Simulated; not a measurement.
# A convergence test on AlAs (F-43m): k mesh of the hybrid

Wanted: the cheapest k mesh of the hybrid that holds the HSE06 gap of AlAs (F-43m).

Main program and level: unnamed code; DFT, HSE06, plane waves, PAW; PAW set soft_1.

## 1. Starting point

Symmetry: F-43m, No. 216, cubic system. The conventional cell has a = 5.661 Å, b = 5.661 Å, c = 5.661 Å, α = 90.00°, β = 90.00°, γ = 90.00°. Nearest to Al lie 4 As at 2.45 Å. Nearest to As lie 4 Al at 2.45 Å. Farther neighbours are not listed.

The cell and positions come from the Crystallography Open Database and are kept as given unless a step says otherwise.

## 2. k mesh of the hybrid: 2×2×2

Contents of input.yaml:

```yaml
crystal:
  lattice:
    - [0.0, 2.8304, 2.8304]
    - [2.8304, 0.0, 2.8304]
    - [2.8304, 2.8304, 0.0]
  atoms:
    - { symbol: Al, position: [0.0, 0.0, 0.0] }
    - { symbol: As, position: [0.25, 0.25, 0.25] }
kpoints:
  mp_grid: { grid: [2, 2, 2] }
  band_path:
    path:
      - [0.0, 0.0, 0.0]
      - [-0.5, -0.5, 0.0]
      - [-0.375, -0.375, 0.25]
      - [-0.375, 0.0, 0.375]
      - [0.0, 0.0, 0.5]
      - [-0.5, -0.25, 0.25]
    npoints: 1
hamiltonian:
  xc: hse06
  pseudopotentials: { kind: paw, paw: { folder: soft_1 } }
scf:
  occupations: { method: fixed }
  n_extra_bands: 4
output:
  eigenvalues: true
```

Command:

```console
dft run input.yaml --threads 3 --pin off --max-ram 92160MiB --backend cuda --events-out ev --progress --plain --runs-dir out --devices 1 --max-vram 13GiB
```

Numbers of over 12 decimals in the logs are rounded to 6 here.

Log:

```text
scf.n_extra_bands = 4 over 9 filled bands (N_el = 18.0): the run solves 13 bands
exact exchange: scf.exx.singularity resolves to wigner_seitz, which cuts the screened interaction at the faces of the exchange supercell's Wigner-Seitz cell, so that each pair interacts once, at the shortest of its separations (the periodic images that this leaves out come, for a point-like exchange hole, to about 0.102 eV on a filled level). The cut falls within the interaction's reach, and what an exchange supercel [...]
GPUs: using 1 of 1 available (devices: 1).
Engine: dft, x86_64-unknown-linux-gnu
Pseudopotentials: kind: paw
Pseudopotential: Al, paw, valence charge 3, recommended cutoff 420 eV (normal), soft_1/Al.paw
Pseudopotential: As, paw, valence charge 15, recommended cutoff 420 eV (normal), soft_1/As.paw
Functional definition: HSE06
  parameter a = 0.25
  parameter omega = 0.11/bohr
  exchange = pbe_x - a*pbe_x_sr(omega) + a*exact_x_sr(omega)
  correlation = pbe_c
davidson cushion auto → on  (no smearing: the cushion is to keep the highest requested band from converging to the state above it; pin scf.eigensolver.cushion to override)
device memory: the entry about to start is reckoned to put 0.8 GiB on a device that reports 41.7 GiB free (of which the cap on the GPU budget leaves the run 13.0 GiB)
GPU FFT provider: cuFFT
GPU libraries: cuBLAS 13.8.2, cuFFT 12.4.0, cuSOLVER 12.3.4
Crystal: 2 atoms, lattice volume = 45.350 Å³
Basis set: ecut = 420 eV, 893 PW (Γ)
Bands: 13, of which v1, the nominal top of the filled ones, is band 9 counted from 1 (8 counted from 0)
Symmetry: 24 space group operations
Space group: F-43m (ITA 216), of the structure as read, at distance tolerance 3.6e-5 Å
k-points: 3 of 8
Non-local potential: Al, projectors of the file, l = 0: 2, l = 1: 2, l = 2: 1
Non-local potential: As, projectors of the file, l = 0: 2, l = 1: 2, l = 2: 3, l = 3: 1
PAW form: soft (Blöchl's): semilocal exchange-correlation on the pseudo side does not see the compensation charge
PAW frozen core: Al, regenerated for the run's functional, and the local potential with it (the file was generated under x = pbe(κ = 0.804, μ = 0.219515), c = pbe(β = 0.066725))
PAW frozen core: As, regenerated for the run's functional, and the local potential with it (the file was generated under x = pbe(κ = 0.804, μ = 0.219515), c = pbe(β = 0.066725))
PAW one-centre angular grid: Al, 110 points (default); XC on 64 Gauss nodes
PAW one-centre angular grid: As, 590 points (default); XC on 64 Gauss nodes
Initial density: superposition of atomic densities (chi_scale 0.1, normalization cell, long waves kept (reshape's long-wave potential 0.00 eV rms))
Initial wavefunctions: pseudopotential atomic-orbital guess
GPU buffer pool allocated for 19683 grid points (all kernels)
GPU transforms: local potential and band sums: pruned to the plane-wave sphere, on 25×27×27
Functional: x = pbe(κ = 0.804, μ = 0.219515), c = pbe(β = 0.066725), warm-up for x = pbe(κ = 0.804, μ = 0.219515) + 0.25 (exact − pbe) at short range (hse, ω = 0.207870 Å⁻¹), c = pbe(β = 0.066725); HSE06 as pw.x's `hse` composes it (authors' and Libxc's form: `xc: wpbeh`)
SCF iter   1: F=—  HF=-5392.924373 eV  |F-HF|=—  |Δ(HF+E_count)|=         —  Δρ=4.84e-2  dr2=1.42e0  ethr=1.00e-1  ⟨swp⟩=5.0  Hψ=123  notcnv=0
preconditioner: auto → none  [insulator: Δε(μ)=1.802 eV  Ē_g=9.824 eV  n_scr=14 (ndim 8)  ℏωp=15.6 eV  f_vac=0.000]
SCF iter   2: F=—  HF=-5392.641331 eV  |F-HF|=—  |Δ(HF+E_count)|=   2.83e-1  Δρ=2.23e-2  dr2=1.83e-1  ethr=7.87e-3  ⟨swp⟩=3.3  Hψ=100  notcnv=0
iter 3 solved again at ethr=9.51e-5 eV; its pass at ethr=1.02e-3 eV (dr2=1.71e-2 eV) is discarded
SCF iter   3: F=—  HF=-5392.631768 eV  |F-HF|=—  |Δ(HF+E_count)|=   9.56e-3  Δρ=5.86e-3  dr2=1.69e-2  ethr=9.51e-5  ⟨swp⟩=2.7  Hψ=190  notcnv=0
SCF iter   4: F=—  HF=-5392.631255 eV  |F-HF|=—  |Δ(HF+E_count)|=   5.13e-4  Δρ=1.13e-3  dr2=3.16e-4  ethr=9.39e-5  ⟨swp⟩=3.0  Hψ=104  notcnv=0
[...]
Frozen-core exchange: fock
SCF iter   1: F=—  HF=-5394.441450 eV  |F-HF|=—  |Δ(HF+E_count)|=         —  Δρ=3.84e-3  dr2=4.22e-3  ethr=7.06e-7  ⟨swp⟩=8.0  Hψ=219  notcnv=0
preconditioner: auto → none  [insulator: Δε(μ)=2.187 eV  Ē_g=10.901 eV  n_scr=14 (ndim 8)  ℏωp=15.6 eV  f_vac=0.041]
SCF iter   2: F=—  HF=-5394.433980 eV  |F-HF|=—  |Δ(HF+E_count)|=   7.47e-3  Δρ=1.02e-3  dr2=5.84e-4  ethr=7.06e-7  ⟨swp⟩=4.0  Hψ=166  notcnv=0
SCF iter   3: F=—  HF=-5394.434008 eV  |F-HF|=—  |Δ(HF+E_count)|=   2.75e-5  Δρ=2.36e-4  dr2=2.02e-4  ethr=7.06e-7  ⟨swp⟩=4.0  Hψ=136  notcnv=0
SCF iter   4: F=—  HF=-5394.437594 eV  |F-HF|=—  |Δ(HF+E_count)|=   3.59e-3  Δρ=4.05e-4  dr2=2.99e-5  ethr=5.03e-8  ⟨swp⟩=4.3  Hψ=170  notcnv=0
SCF iter   5: F=-5394.437551 eV  HF=-5394.437554 eV  |F-HF|=2.39e-6  |Δ(HF+E_count)|=   4.00e-5  Δρ=7.88e-5  dr2=1.95e-6  ethr=5.03e-8  ⟨swp⟩=4.0  Hψ=138  notcnv=0
SCF 2 stopped early in 5 iterations: F = -5394.437551 eV  dr2 = 1.95e-6
hybrid outer 1: dexx = +4.095e-3 eV, tail = 4.35e-5 eV
GPU FFT provider: cuFFT
GPU libraries: cuBLAS 13.8.2, cuFFT 12.4.0, cuSOLVER 12.3.4
GPU buffer pool allocated for 19683 grid points (all kernels)
GPU transforms: local potential and band sums: pruned to the plane-wave sphere, on 25×27×27
Exchange kernel: α = 0.2500, screened, ω = 0.2079 Å⁻¹, Wigner–Seitz truncation, v(0) = 715.8492 eV·Å³, q-mesh 2×2×2, nearest image of the exchange supercell L = 8.01 Å, pair-density grid 15×15×15, without the augmentation charges, whose exchange is taken in its separable form by FFT convolution over the k-point mesh (sized by the pseudopotential files, 24×24×24 at the most), smooth part of the exact exchange by density-matrix convolution in up to 205.1 MiB of GPU memory as planned if the GPU has room (build and FFT work areas not counted)
Frozen-core exchange: fock
SCF iter   1: F=—  HF=-5394.437794 eV  |F-HF|=—  |Δ(HF+E_count)|=         —  Δρ=9.30e-5  dr2=1.94e-6  ethr=1.21e-6  ⟨swp⟩=2.3  Hψ=92  notcnv=0
preconditioner: auto → none  [insulator: Δε(μ)=2.193 eV  Ē_g=10.898 eV  n_scr=14 (ndim 8)  ℏωp=15.6 eV  f_vac=0.046]
iter 2 solved again at ethr=4.93e-10 eV; its pass at ethr=9.29e-9 eV (dr2=8.87e-8 eV) is discarded
SCF iter   2: F=—  HF=-5394.437794 eV  |F-HF|=—  |Δ(HF+E_count)|=   1.98e-7  Δρ=1.93e-5  dr2=2.07e-7  ethr=4.93e-10  ⟨swp⟩=2.3  Hψ=223  notcnv=0
SCF iter   3: F=-5394.437795 eV  HF=-5394.437795 eV  |F-HF|=2.38e-8  |Δ(HF+E_count)|=   1.06e-6  Δρ=1.06e-5  dr2=4.26e-8  ethr=4.93e-10  ⟨swp⟩=4.7  Hψ=129  notcnv=0
SCF 3 converged in 3 iterations: F = -5394.437795 eV  dr2 = 4.26e-8
hybrid outer 2: dexx = +1.326e-6 eV, tail = 1.10e-7 eV, Δε = 2.96e-3 eV (about 2.23e-4 eV left of the loop's levels)
device memory: the entry about to start is reckoned to put 0.3 GiB on a device that reports 31.8 GiB free (of which the cap on the GPU budget leaves the run 13.0 GiB)
NSCF: frozen V_eff on 6 k-points
hybrid SCF converged: 2 outer / 8 inner (+5 warm-up), last move |dexx| = 1.33e-6 eV, tail = 1.10e-7 eV
Stability not checked: this state was not tested for a lower state beside it, because the functional holds exact exchange (a hybrid, or Hartree-Fock), whose exchange loop this test does not read (fock_operator; see scf.lower_state_search)
Free energy (F): -5394.437795 eV
Frozen-core exchange: fock
Harris-Foulkes:  -5394.437795 eV  (|F-HF|=2.38e-8)
Internal energy: -5394.437795 eV  (E = F + TS)
E sigma→0 (E₀):  -5394.437795 eV
Fermi energy:    5.817493 eV
--- Per-component energies (eV) ---
  E_band       = -305.109507
  E_kinetic    = 125.256832
  E_local      = -2390.869635  (includes V_loc(G=0)·N_el)
  E_nonlocal   = -385.447642
  E_hartree    = 1306.412157
  E_xc         = -88.949885
  E_vxc        = -84.576124  (∫ρ·V_xc dr)
  E_exx        = -65.297825  (= α·E_x^exact, valence–valence)
  E_paw        = -2438.400649  (= ΣΔE_a)
  E_vpaw       = -51.704801  (= ΣTr[D̂ρ^β])
  E_aug_tail   = -0.000005  (compensation charges beyond the density's cutoff)
  E_ewald      = -1456.336059
  E_core_change = -0.805085  (= ΣΔE_core)
  E_smearing   = -0.000000  (= −TS)
  E_closure    = 0.000000  (closes the sum)
  Σ components = -5394.437795   (vs F -5394.437795, Δ=0.00e0)
--- Band table (eV) ---
  k-point 0: bands = [... 5 lower, -7.0327, 5.8175, 5.8175, 5.8175, 9.0778, 10.9862, 10.9862, 10.9862]
  k-point 1: bands = [... 5 lower, -5.4069, -0.1599, 4.9302, 4.9302, 8.9259, 11.3706, 11.3706, 14.6067]
  k-point 2: bands = [... 5 lower, -4.7583, -0.0447, 3.4797, 3.4797, 8.0107, 8.9376, 17.4727, 17.4727]
```

It took 7.1 s on 1 × NVIDIA H100 80GB HBM3 (shared by 6 runs) with 3 threads of AMD EPYC 7R13 (Zen 3), shared host; peak memory 0.99 GiB.

Numbers from this step:

| Quantity | Value |
| --- | --- |
| gap | 2.193 eV |
| valence top at | Γ |
| conduction bottom at | X |
| least direct gap | 3.260 eV |
| exact-exchange fraction | 0.25 |

The gap is indirect, with the least direct gap 1.07 eV higher.

## 3. k mesh of the hybrid: 4×4×4

input.yaml: that of step 2 with these lines changed.

```diff
@@ -9,3 +9,3 @@
 kpoints:
-  mp_grid: { grid: [2, 2, 2] }
+  mp_grid: { grid: [4, 4, 4] }
   band_path:
@@ -27 +27,5 @@
   eigenvalues: true
+  write_density: true
+  write_potential: true
+  elf: true
+  volumetric_format: npy
```

Log:

```text
[...]
GPUs: using 1 of 1 available (devices: 1).
[...]
GPU FFT provider: cuFFT
GPU libraries: cuBLAS 13.8.2, cuFFT 12.4.0, cuSOLVER 12.3.4
Crystal: 2 atoms, lattice volume = 45.350 Å³
Basis set: ecut = 420 eV, 893 PW (Γ)
Bands: 13, of which v1, the nominal top of the filled ones, is band 9 counted from 1 (8 counted from 0)
[... 1 set-up line as in the run before ...]
[...]
k-points: 8 of 64 (time reversal used)
[...]
Internal energy: -5396.240465 eV  (E = F + TS)
E sigma→0 (E₀):  -5396.240465 eV
Fermi energy:    5.680391 eV
[...]
--- Band table (eV; the first three rows and the last of 8) ---
  k-point 0: bands = [... 5 lower, -7.3480, 5.6804, 5.6804, 5.6804, 8.6706, 10.8442, 10.8442, 10.8442]
  k-point 1: bands = [... 5 lower, -6.7013, 2.0529, 5.1669, 5.1669, 9.1509, 11.5019, 11.5019, 13.1631]
  k-point 2: bands = [... 5 lower, -5.7456, -0.4182, 4.7836, 4.7836, 8.6365, 11.2262, 11.2262, 14.3805]
  k-point 7: bands = [... 5 lower, -5.0824, 0.1193, 2.2389, 2.6493, 10.7760, 12.3415, 12.4017, 12.6111]
[key lines of the parts left out:]
Free energy (F): -5396.240465 eV
```

The job ended after 16 s (1 × NVIDIA H100 80GB HBM3 (shared by 6 runs) with 3 threads; peak memory 1 GiB).

Numbers from this step:

```yaml
gap: 2.091 eV
valence_top_at: Γ
conduction_bottom_at: X
least_direct_gap: 2.990 eV
```

The gap is 2.091 eV, −0.102 eV from the run before at this level.

## 4. k mesh of the hybrid: 6×6×6

input.yaml: that of step 3 with these lines changed.

```diff
@@ -9,3 +9,3 @@
 kpoints:
-  mp_grid: { grid: [4, 4, 4] }
+  mp_grid: { grid: [6, 6, 6] }
   band_path:
@@ -27,5 +27 @@
   eigenvalues: true
-  write_density: true
-  write_potential: true
-  elf: true
-  volumetric_format: npy
```

Log:

```text
[...]
GPUs: using 1 of 1 available (devices: 1).
[...]
GPU FFT provider: cuFFT
GPU libraries: cuBLAS 13.8.2, cuFFT 12.4.0, cuSOLVER 12.3.4
Crystal: 2 atoms, lattice volume = 45.350 Å³
Basis set: ecut = 420 eV, 893 PW (Γ)
Bands: 13, of which v1, the nominal top of the filled ones, is band 9 counted from 1 (8 counted from 0)
[... 1 set-up line as in the run before ...]
[...]
k-points: 16 of 216 (time reversal used)
[...]
Internal energy: -5396.333874 eV  (E = F + TS)
E sigma→0 (E₀):  -5396.333874 eV
Fermi energy:    5.668584 eV
[...]
--- Band table (eV; the first three rows and the last of 16) ---
  k-point 0: bands = [... 5 lower, -7.3813, 5.6686, 5.6686, 5.6686, 8.6234, 10.8301, 10.8301, 10.8301]
  k-point 1: bands = [... 5 lower, -7.0816, 3.4664, 5.3882, 5.3882, 9.3578, 11.2967, 11.2967, 11.7896]
  k-point 2: bands = [... 5 lower, -6.3188, 0.7823, 4.9505, 4.9505, 8.8475, 11.4195, 11.4195, 14.1928]
  k-point 15: bands = [... 5 lower, -5.1295, -0.0176, 2.4793, 2.7695, 9.5698, 10.6052, 13.8574, 14.5744]
[key lines of the parts left out:]
Free energy (F): -5396.333874 eV
```

Elapsed: 12 s, on 1 × NVIDIA H100 80GB HBM3 (shared by 6 runs) with 3 threads; peak memory 1.2 GiB.

This step gave:

```
gap                  : 2.080 eV
valence top at       : Γ
conduction bottom at : X
least direct gap     : 2.955 eV
```

The gap is 2.080 eV, −0.011 eV from the run before at this level.

## 5. The series

Differences are against the last row; a negative gap means that bands overlap, and a run with a band path holds that path's time. Times are wall times on 1 × NVIDIA H100 80GB HBM3 (shared by 6 runs) with 3 threads of AMD EPYC 7R13 (Zen 3), shared host, good to a factor of about two.

```csv
k mesh of the hybrid,gap (eV),direct gap (eV),gap error (eV),energy error (meV/atom),irreducible k,time
2×2×2,2.193,3.260,+0.114,+948.0,3,7.1 s
4×4×4,2.091,2.990,+0.011,+46.7,8,16 s
6×6×6,2.080,2.955,+0.000,+0.0,16,12 s
```

## 6. What came out

```json
{
 "2×2×2": "2.193 eV",
 "4×4×4": "2.091 eV",
 "6×6×6": "2.080 eV"
}
```

In words: The gap holds to 0.02 eV from 4×4×4 on. At 2×2×2 the gap is off by +0.114 eV and the energy by +948 meV/atom. The gap is read over the mesh and added points near the edges, so meshes differ mainly through the density and, for a hybrid, the exchange operator.

[Paths, hosts, dates, memory and timing lines, banners, echoed tables and standing remarks are left out of the program output.]

[Logs are printed without paths, hosts, clocks, repeated set-up lines and the standing remarks that a program may print on its own settings, such as how far it seeks lower states.]

[Runs of the session that timed out or met a known fault of the program may be left out.]

[Cells called generated may have been cut or substituted from an entry of the Crystallography Open Database or the Materials Project.]

[Hosts, paths, dates, database ids (printed as entryN), source tags and the programs' standing remarks are cut or masked in the printed files.]
